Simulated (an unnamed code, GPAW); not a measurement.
# Which magnetic ion is it?

A crystal has the composition MgM2O4, where M is a 3d element. A calculation (PBE+U, spin-orbit coupling in second variation, the unnamed code) gives:

| Item | Value |
| --- | --- |
| S | 3/2 |
| g, averaged over the cell's ions | 1.9812, 1.9832, 1.9835 |
| D, with anisotropic exchange | -0.322 cm⁻¹ (-9.67 GHz) |
| E | -0.0453 cm⁻¹ (-1.36 GHz) |
| moment in its sphere | 2.43 μB |

Q: Name the magnetic ion and its oxidation state.

The crystal is MgCr2O4, space group Cmcm. The spin sits on Cr, with 6 O at 1.96 to 2.02 Å round it. With the usual charges of the other elements M must be +3. High-spin ions of that charge with S = 3/2 are d3 and d7, Cr and Ni; the sign of the g shift picks Cr³⁺ d³. Low-spin ions are left aside. The shift is negative: in a shell less than half full the orbital moment opposes the spin.

Cost of the run (unnamed code, SCF and magnetic anisotropy, PBE+U, spin-polarised, MgCr2O4, 14 atoms, k-mesh 6×6×2, cutoff 420 eV): 83 s of wall time on 4 threads of Arm Neoverse V1, shared host.

[Hosts, paths, dates, database ids (printed as entryN), source tags and the programs' standing remarks are cut or masked in the printed files.]
